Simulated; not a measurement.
## Sensitivity of the G0W0 gap of ZrSiO4 (I4_1/a)

Aim: change settings of a G0W0 run on ZrSiO4 (I4_1/a) and see what moves.

Calculated with an electronic-structure code; G0W0 on LDA, plane waves, PAW; PAW set soft_1.

## 1. The structure

The structure is tetragonal, space group I4_1/a (No. 88). Conventional cell: a = 4.734 Å, b = 4.734 Å, c = 10.510 Å, α = 90.00°, β = 90.00°, γ = 90.00°. Nearest to Zr lie 8 O at 2.14 to 2.27 Å. Si has 4 O at 1.66 Å nearest. O has 1 Si at 1.66 Å and 2 Zr at 2.14 to 2.27 Å nearest. Farther neighbours and most contacts between anions are not listed.

Geometry: measured cell, ions relaxed with LDA. The runs that relaxed it are not among those shown.

## 2. The base run: 4×4×4 mesh, 300 empty bands, screening to 108 eV, PAW set soft_1 files

G0W0 replaces the xc potential by the self-energy, built once from these orbitals. Only a window of levels is corrected, while the sums run over the empty bands that the input names. This step takes PAW set soft_1 files.

The input, input.yaml:

```yaml
crystal:
  lattice:
    - [-2.367, 2.367, 5.255]
    - [2.367, -2.367, 5.255]
    - [2.367, 2.367, -5.255]
  atoms:
    - { symbol: Zr, position: [0.5, 0.5, 0.0] }
    - { symbol: Zr, position: [0.25, 0.75, 0.5] }
    - { symbol: Si, position: [0.0, 0.0, 0.0] }
    - { symbol: Si, position: [0.75, 0.25, 0.5] }
    - { symbol: O, position: [0.2361083214, 0.3372749284, 0.418082144] }
    - { symbol: O, position: [0.0872749284, 0.1691927844, 0.601166607] }
    - { symbol: O, position: [0.9191927844, 0.8180261774, 0.581917856] }
    - { symbol: O, position: [0.5680261774, 0.4861083214, 0.398833393] }
    - { symbol: O, position: [0.5138916786, 0.9127250716, 0.081917856] }
    - { symbol: O, position: [0.6627250716, 0.0808072156, 0.898833393] }
    - { symbol: O, position: [0.8308072156, 0.4319738226, 0.918082144] }
    - { symbol: O, position: [0.1819738226, 0.7638916786, 0.101166607] }
kpoints:
  mp_grid: { grid: [4, 4, 4] }
hamiltonian:
  xc: lda
  pseudopotentials: { kind: paw, paw: { folder: soft_1 }, xc_functional: pbe }
scf:
  occupations: { method: fixed }
gw:
  n_empty_bands: 300
  ecut_chi: 108
  qp_bands: [v4, c4]
  qp_kpoints: band_edges
  screening: { model: contour_deformation }
```

The run is started by

```sh
> dft run input.yaml --threads 3 --pin off --max-ram 92160MiB --backend cuda --events-out ev --progress --plain --runs-dir out --devices 1 --max-vram 13GiB
```

Numbers of over 12 decimals in the logs are rounded to 6 here.

Log:

```text
GPUs: using 1 of 1 available (devices: 1).
Engine: dft, x86_64-unknown-linux-gnu
Pseudopotentials: kind: paw
Pseudopotential: Zr, paw, valence charge 12, recommended cutoff 420 eV (normal), soft_1/Zr.paw
Pseudopotential: Si, paw, valence charge 4, recommended cutoff 420 eV (normal), soft_1/Si.paw
Pseudopotential: O, paw, valence charge 6, recommended cutoff 420 eV (normal), soft_1/O.paw
Functional definition: SPW92
  exchange = slater_x
  correlation = pw_c
device memory: the entry about to start is reckoned to put 3.6 GiB on a device that reports 44.5 GiB free (of which the cap on the GPU budget leaves the run 13.0 GiB)
GPU FFT provider: cuFFT
GPU libraries: cuBLAS 13.8.2, cuFFT 12.4.0, cuSOLVER 12.3.4
Crystal: 12 atoms, lattice volume = 117.769 Å³
Basis set: ecut = 420 eV, 2273 PW (Γ)
Bands: 52, of which v1, the nominal top of the filled ones, is band 40 counted from 1 (39 counted from 0)
Symmetry: 8 space group operations
Space group: I41/a (ITA 88), of the structure as read, at distance tolerance 4.9e-5 Å
k-points: 14 of 64
Non-local potential: Zr, projectors of the file, l = 0: 3, l = 1: 2, l = 2: 2, l = 3: 1
Non-local potential: Si, projectors of the file, l = 0: 2, l = 1: 2, l = 2: 1
Non-local potential: O, projectors of the file, l = 0: 2, l = 1: 2, l = 2: 1
PAW form: soft (Blöchl's): semilocal exchange-correlation on the pseudo side does not see the compensation charge
PAW frozen core: Zr, regenerated for the run's functional, and the local potential with it (the file was generated under x = pbe(κ = 0.804, μ = 0.219515), c = pbe(β = 0.066725))
PAW frozen core: Si, regenerated for the run's functional, and the local potential with it (the file was generated under x = pbe(κ = 0.804, μ = 0.219515), c = pbe(β = 0.066725))
PAW frozen core: O, regenerated for the run's functional, and the local potential with it (the file was generated under x = pbe(κ = 0.804, μ = 0.219515), c = pbe(β = 0.066725))
PAW one-centre angular grid: Zr, 590 points (default); XC on 64 Gauss nodes
PAW one-centre angular grid: Si, 110 points (default); XC on 64 Gauss nodes
PAW one-centre angular grid: O, 110 points (default); XC on 64 Gauss nodes
Initial density: superposition of atomic densities (chi_scale 0.1, normalization cell, long waves kept (reshape's long-wave potential 0.02 eV rms))
Initial wavefunctions: pseudopotential atomic-orbital guess
GPU buffer pool allocated for 91125 grid points (all kernels)
GPU transforms: local potential and band sums: pruned to the plane-wave sphere, on 45×45×45
Functional: x = slater, c = lda
SCF iter   1: F=—  HF=-13835.784551 eV  |F-HF|=—  |Δ(HF+E_count)|=         —  Δρ=8.39e-2  dr2=9.88e0  ethr=3.10e-3  ⟨swp⟩=4.6  Hψ=2537  notcnv=0  defer=139
[...]
NSCF: frozen V_eff on 1 k-points
device memory: the entry about to start is reckoned to put 1.0 GiB on a device that reports 58.3 GiB free (of which the cap on the GPU budget leaves the run 13.0 GiB)
NSCF: frozen V_eff on 1 k-points
SCF converged after 8 iterations
Free energy (F): -13832.932732 eV
Harris-Foulkes:  -13832.932732 eV  (|F-HF|=1.41e-9)
Internal energy: -13832.932732 eV  (E = F + TS)
E sigma→0 (E₀):  -13832.932732 eV
Fermi energy:    9.749358 eV
--- Per-component energies (eV) ---
  E_band       = -146.649630
  E_kinetic    = 2079.865015
  E_local      = -3610.702952  (includes V_loc(G=0)·N_el)
  E_nonlocal   = 631.061188
  E_hartree    = 1252.737659
  E_xc         = -989.865940
  E_vxc        = -1195.250877  (∫ρ·V_xc dr)
  E_paw        = -7904.016226  (= ΣΔE_a)
  E_vpaw       = -557.101702  (= ΣTr[D̂ρ^β])
  E_aug_tail   = 0.006592  (compensation charges beyond the density's cutoff)
  E_ewald      = -5293.702901
  E_core_change = 1.684834  (= ΣΔE_core)
  E_smearing   = -0.000000  (= −TS)
  E_closure    = 0.000000  (closes the sum)
  Σ components = -13832.932732   (vs F -13832.932732, Δ=0.00e0)
--- Band table (eV; the first three rows and the last of 14) ---
  k-point 0: bands = [... 36 lower, 8.9070, 9.3545, 9.7494, 9.7494, 14.0488, 14.6658, 15.6024, 15.6502, ... 8 higher]
  k-point 1: bands = [... 36 lower, 8.7610, 9.1254, 9.2407, 9.2693, 14.0949, 14.3670, 15.0894, 15.2975, ... 8 higher]
  k-point 2: bands = [... 36 lower, 9.0716, 9.0716, 9.2300, 9.2300, 14.0388, 14.0388, 14.9396, 14.9396, ... 8 higher]
  k-point 13: bands = [... 36 lower, 8.9864, 8.9864, 9.6264, 9.6264, 14.2739, 14.2739, 15.5236, 15.5236, ... 8 higher]
--- G₀W₀: contour deformation, 6 samples at zero and on the imaginary axis and 1 off it, 64 q-points, 300 empty bands' worth ---
  eigenvalues of the whole cell's RPA ε∞ on this k-mesh (on a slab, of 1 + 4πα/V) = 4.4118, 4.4877, 4.4877; static W/v taken at q = 0 is 0.223892
  gw.qp_kpoints: band_edges: 14 of 14 stored k-points solved, in 1 pass; an edge of the gap read off the rows below is read off those points alone
    ik  band        ε_KS         Σx   Σc(E_QP)       V_xc       Z   E_QP_lin       E_QP  E_QP is
     0    37      8.9070   -25.9234     4.8522   -20.4601  0.7658     8.2911     8.2959  root
     0    38      9.3545   -26.8921     4.7202   -21.6439  0.7749     8.8235     8.8265  root
     0    39      9.7494   -26.7169     4.7899   -21.4033  0.7711     9.2227     9.2257  root
     0    40      9.7494   -26.7169     4.7899   -21.4033  0.7711     9.2227     9.2257  root
     0    41     14.0488   -11.2467    -5.3291   -18.1099  0.8000    15.6116    15.5828  root
     0    42     14.6658   -11.8995    -5.3556   -18.8208  0.7929    16.2652    16.2316  root
     0    43     15.6024   -13.4465    -5.1999   -20.2642  0.7892    17.2551    17.2202  root
     0    44     15.6502   -12.4244    -5.1450   -19.1456  0.7953    17.2582    17.2263  root
[...]
13    41     14.2739   -11.3737    -5.4013   -18.3245  0.7973    15.8543    15.8235  root
    13    42     14.2739   -11.3737    -5.4013   -18.3245  0.7973    15.8543    15.8235  root
    13    43     15.5236   -12.7292    -5.2898   -19.6351  0.7932    17.1738    17.1396  root
    13    44     15.5236   -12.7292    -5.2898   -19.6351  0.7932    17.1738    17.1396  root
```

Run time: 36 s. Hardware: 1 × NVIDIA H100 80GB HBM3 (shared by 6 runs) with 3 threads of AMD EPYC 7R13 (Zen 3), shared host; peak memory 1.4 GiB; 57 s of CPU time.

Numbers from this step:

```yaml
bands_summed: 340
rpa_eps_infinity_on_this_mesh_eigenvalues: 4.412, 4.488, 4.488
plane_waves_in_the_screening_matrix: 297
q_points_in_the_mesh: 64
g0w0_gap_on_the_mesh: 6.259 eV
k_of_the_valence_top: 0, 0, 0
k_of_the_conduction_bottom: 0, 0.25, -0.5
starting_gap_on_the_mesh: 4.231 eV
z_at_the_valence_top: 0.7711
z_at_the_conduction_bottom: 0.8039
least_direct_g0w0_gap_on_the_computed_points: 6.357 eV
```

The gap on the mesh goes from 4.23 eV to 6.26 eV, a correction of +2.03 eV. Between the two edge states, bare exchange in place of the xc potential would open the gap by 12.05 eV, and correlation takes back 10.02 eV.

## 3. Variant: wavefunction cutoff

Edit input.yaml of step 2 so:

```diff
@@ -26,4 +26,4 @@
 gw:
-  n_empty_bands: 300
-  ecut_chi: 108
+  n_empty_bands: 267
+  ecut_chi: 100
   qp_bands: [v4, c4]
@@ -31 +31,3 @@
   screening: { model: contour_deformation }
+basis:
+  ecutwfc: 350
```

Log:

```text
Warning: basis.ecutwfc = 350 eV is below the records' recommended 420 eV, and the density's cutoff is lower with it unless basis.ecutrho_ratio is high enough to keep the records' density cutoff: compare with a run at a higher cutoff
GPUs: using 1 of 1 available (devices: 1).
[...]
GPU FFT provider: cuFFT
GPU libraries: cuBLAS 13.8.2, cuFFT 12.4.0, cuSOLVER 12.3.4
Crystal: 12 atoms, lattice volume = 117.769 Å³
Basis set: ecut = 350 eV, 1745 PW (Γ)
Bands: 52, of which v1, the nominal top of the filled ones, is band 40 counted from 1 (39 counted from 0)
[... 1 set-up line as in the run before ...]
[...]
k-points: 14 of 64
[...]
GPU buffer pool allocated for 64000 grid points (all kernels)
[...]
SCF iter   1: F=—  HF=-13835.207897 eV  |F-HF|=—  |Δ(HF+E_count)|=         —  Δρ=8.27e-2  dr2=9.74e0  ethr=3.10e-3  ⟨swp⟩=4.2  Hψ=2535  notcnv=0  defer=139
[...]
SCF iter   8: F=-13832.355219 eV  HF=-13832.355219 eV  |F-HF|=8.53e-10  |Δ(HF+E_count)|=   2.92e-8  Δρ=2.84e-6  dr2=8.51e-9  ethr=1.25e-10  ⟨swp⟩=12.4  Hψ=3210  notcnv=0
SCF 1 converged in 8 iterations: F = -13832.355219 eV  dr2 = 8.51e-9
[...]
NSCF: frozen V_eff on 14 k-points
[...]
G₀W₀ screening: q 1/14
[... further progress lines ...]
[...]
SCF converged after 8 iterations
Free energy (F): -13832.355219 eV
[...]
Internal energy: -13832.355219 eV  (E = F + TS)
E sigma→0 (E₀):  -13832.355219 eV
Fermi energy:    9.754010 eV
[...]
--- Band table (eV; the first three rows and the last of 14) ---
  k-point 0: bands = [... 36 lower, 8.9055, 9.3572, 9.7540, 9.7540, 14.0473, 14.6639, 15.6004, 15.6476, ... 8 higher]
  k-point 1: bands = [... 36 lower, 8.7594, 9.1225, 9.2441, 9.2714, 14.0940, 14.3653, 15.0869, 15.2953, ... 8 higher]
  k-point 2: bands = [... 36 lower, 9.0738, 9.0738, 9.2329, 9.2329, 14.0373, 14.0373, 14.9376, 14.9376, ... 8 higher]
  k-point 13: bands = [... 36 lower, 8.9910, 8.9910, 9.6344, 9.6344, 14.2728, 14.2728, 15.5221, 15.5221, ... 8 higher]
[...]
bands read: the sum over 307 bands ends inside a degenerate multiplet in 4 slots, whose members it reads at an even weight; the widest, k=2: bands 307 to 308 (counted from 1) at 1/2 each
[...]
0    37      8.9055   -25.9145     4.8941   -20.4414  0.7665     8.3222     8.3265  root
     0    38      9.3572   -26.8776     4.7693   -21.6129  0.7757     8.8592     8.8618  root
     0    39      9.7540   -26.7002     4.8374   -21.3701  0.7719     9.2587     9.2613  root
     0    40      9.7540   -26.7002     4.8374   -21.3701  0.7719     9.2587     9.2613  root
     0    41     14.0473   -11.2410    -5.2933   -18.1026  0.8004    15.6457    15.6155  root
     0    42     14.6639   -11.8922    -5.3183   -18.8113  0.7933    16.2998    16.2646  root
     0    43     15.6004   -13.4378    -5.1558   -20.2511  0.7897    17.2946    17.2578  root
     0    44     15.6476   -12.4127    -5.1024   -19.1302  0.7958    17.2963    17.2627  root
[...]
13    41     14.2728   -11.3680    -5.3649   -18.3164  0.7977    15.8886    15.8563  root
    13    42     14.2728   -11.3680    -5.3649   -18.3164  0.7977    15.8886    15.8563  root
    13    43     15.5221   -12.7204    -5.2472   -19.6230  0.7936    17.2136    17.1775  root
    13    44     15.5221   -12.7204    -5.2472   -19.6230  0.7936    17.2136    17.1775  root
```

Elapsed: 36 s, on 1 × NVIDIA H100 80GB HBM3 (shared by 6 runs) with 3 threads; peak memory 1.3 GiB; 62 s of CPU time.

The G0W0 gap on the mesh is 6.255 eV.

Against the base:

```csv
setting,base,variant
empty bands,300,267
screening cutoff (eV),108,100
typed cutoff,-,350
```

```csv
quantity,variant,base
starting gap on the mesh,4.225,4.231
G0W0 gap on the mesh,6.255,6.259
least direct G0W0 gap on the computed points,6.354,6.357
Z at the valence top,0.772,0.771
Z at the conduction bottom,0.804,0.804
```

## 4. Variant: accuracy level

Edit input.yaml of step 3 so:

```diff
@@ -31,3 +31,2 @@
   screening: { model: contour_deformation }
-basis:
-  ecutwfc: 350
+accuracy: high
```

Log:

```text
GPUs: using 1 of 1 available (devices: 1).
[...]
GPU FFT provider: cuFFT
GPU libraries: cuBLAS 13.8.2, cuFFT 12.4.0, cuSOLVER 12.3.4
Crystal: 12 atoms, lattice volume = 117.769 Å³
Basis set: ecut = 420 eV, 2273 PW (Γ)
Bands: 52, of which v1, the nominal top of the filled ones, is band 40 counted from 1 (39 counted from 0)
[... 1 set-up line as in the run before ...]
[...]
k-points: 14 of 64
[...]
GPU buffer pool allocated for 110592 grid points (all kernels)
[...]
SCF iter   1: F=—  HF=-13835.784551 eV  |F-HF|=—  |Δ(HF+E_count)|=         —  Δρ=8.39e-2  dr2=9.88e0  ethr=3.10e-3  ⟨swp⟩=4.6  Hψ=2537  notcnv=0  defer=139
[...]
SCF iter   8: F=-13832.932732 eV  HF=-13832.932732 eV  |F-HF|=1.41e-9  |Δ(HF+E_count)|=   5.05e-8  Δρ=3.09e-6  dr2=9.54e-9  ethr=1.25e-10  ⟨swp⟩=12.2  Hψ=3295  notcnv=0
SCF 1 converged in 8 iterations: F = -13832.932732 eV  dr2 = 9.54e-9
[...]
G₀W₀ screening: q 1/14
[... further progress lines ...]
[...]
SCF converged after 8 iterations
Free energy (F): -13832.932732 eV
[...]
Internal energy: -13832.932732 eV  (E = F + TS)
E sigma→0 (E₀):  -13832.932732 eV
Fermi energy:    9.749358 eV
[...]
--- Band table (eV; the first three rows and the last of 14) ---
  k-point 0: bands = [... 36 lower, 8.9070, 9.3545, 9.7494, 9.7494, 14.0488, 14.6658, 15.6024, 15.6502, ... 8 higher]
  k-point 1: bands = [... 36 lower, 8.7610, 9.1254, 9.2407, 9.2693, 14.0949, 14.3670, 15.0894, 15.2975, ... 8 higher]
  k-point 2: bands = [... 36 lower, 9.0716, 9.0716, 9.2300, 9.2300, 14.0388, 14.0388, 14.9396, 14.9396, ... 8 higher]
  k-point 13: bands = [... 36 lower, 8.9864, 8.9864, 9.6264, 9.6264, 14.2739, 14.2739, 15.5236, 15.5236, ... 8 higher]
[...]
0    37      8.9070   -25.9234     4.8899   -20.4601  0.7665     8.3294     8.3336  root
     0    38      9.3545   -26.8921     4.7639   -21.6439  0.7756     8.8677     8.8702  root
     0    39      9.7494   -26.7169     4.8324   -21.4033  0.7719     9.2656     9.2682  root
     0    40      9.7494   -26.7169     4.8324   -21.4033  0.7719     9.2656     9.2682  root
     0    41     14.0488   -11.2467    -5.2969   -18.1099  0.8004    15.6451    15.6151  root
     0    42     14.6658   -11.8995    -5.3224   -18.8208  0.7933    16.2999    16.2647  root
     0    43     15.6024   -13.4465    -5.1609   -20.2642  0.7897    17.2960    17.2593  root
     0    44     15.6502   -12.4244    -5.1070   -19.1456  0.7957    17.2979    17.2643  root
[...]
13    41     14.2739   -11.3737    -5.3689   -18.3245  0.7977    15.8880    15.8558  root
    13    42     14.2739   -11.3737    -5.3689   -18.3245  0.7977    15.8880    15.8558  root
    13    43     15.5236   -12.7292    -5.2515   -19.6351  0.7936    17.2139    17.1779  root
    13    44     15.5236   -12.7292    -5.2515   -19.6351  0.7936    17.2139    17.1779  root
```

Run time: 42 s. Hardware: 1 × NVIDIA H100 80GB HBM3 (shared by 6 runs) with 3 threads; peak memory 1.4 GiB; 69 s of CPU time.

The G0W0 gap on the mesh is 6.248 eV.

Against the base:

```csv
setting,base,variant
empty bands,300,267
screening cutoff (eV),108,100
accuracy,-,high
```

```csv
quantity,variant,base
starting gap on the mesh,4.231,4.231
G0W0 gap on the mesh,6.248,6.259
least direct G0W0 gap on the computed points,6.347,6.357
Z at the valence top,0.772,0.771
Z at the conduction bottom,0.804,0.804
```

## 5. What came out

| Item | Value |
| --- | --- |
| base | 6.26 eV, 36 s |
| wavefunction cutoff | 6.26 eV, 36 s |
| accuracy level | 6.25 eV, 42 s |

**Reading.** Wavefunction cutoff: the gap moves by −0.004 eV (the plane-wave cutoff goes from 420 to 350 eV). The variant differs from the base in empty bands, screening cutoff and typed cutoff together, so the change can't be laid to one of them. Accuracy level: the gap moves by −0.01 eV. The variant differs from the base in empty bands, screening cutoff and accuracy together, so the change can't be laid to one of them. All runs here use a coarse mesh and modest cutoffs; they test settings and are not final values. The many-body steps are scalar-relativistic: spin-orbit coupling is not in them.

[Paths, hosts, dates, memory and timing lines, banners, echoed tables and standing remarks are left out of the program output.]

[Logs are printed without paths, hosts, clocks, repeated set-up lines and the standing remarks that a program may print on its own settings, such as how far it seeks lower states.]

[Runs of the session that timed out or met a known fault of the program may be left out.]

[Cells called generated may have been cut or substituted from an entry of the Crystallography Open Database or the Materials Project.]

[Hosts, paths, dates, database ids (printed as entryN), source tags and the programs' standing remarks are cut or masked in the printed files.]
